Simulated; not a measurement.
**What do other settings change for liquid (K,Li)2CO3 at 1100 K (108 atoms)?**

Density of this cell: 1.85 g/cm³. The cell holds 108 atoms: 18 C, 54 O, 14 K and 22 Li. Cell: a = 11.691 Å, b = 11.691 Å, c = 11.691 Å, α = 90.0°, β = 90.0°, γ = 90.0°. 14 K+, 22 Li+, 18 CO3 2- placed at random, at 1.85 g/cm³; overlaps pushed apart, then 10 ps at 1500 K with harmonic planar carbonate ions with charges +1 on C and -1 on O; Joung-Cheatham ions (J. Phys. Chem. B 112, 9020 (2008)); charges of ions scaled by 0.8. Snapshot after 20 ps at 1100 K and fixed volume. The starting density is a measured one.

Geometry: as built.

Reference run: Kohn-Sham DFT, PBE, PAW (set soft_2), plane waves, cutoff 420 eV, Γ point, gaussian smearing of 0.025 eV.

* r.m.s. force component: 2.737 eV/Å
* pressure: 6.717 GPa
* gap (highest filled to lowest empty level): 1.825 eV
* SCF cycles: 10
* time: 23 s on 4 threads of Arm Neoverse V2, shared host

Variants, in no order:
A. k-mesh 2×2×2
B. own harder PAW set (930 eV)
C. charge -1 (spin polarised)
D. support functions medium

Q: Order the variants from the smallest to the largest r.m.s. change of the forces.

A, D, B, C.

```csv
variant,"Δ force, r.m.s. (meV/Å)",share of r.m.s. force (%)
A. k-mesh 2×2×2,1.07,0.0391
D. support functions medium,6.45,0.236
B. own harder PAW set (930 eV),11.1,0.407
C. charge -1 (spin polarised),175,6.40
```

[Logs are printed without paths, hosts, clocks, repeated set-up lines and the standing remarks that a program may print on its own settings, such as how far it seeks lower states.]

[Hosts, paths, dates, database ids (printed as entryN), source tags and the programs' standing remarks are cut or masked in the printed files.]
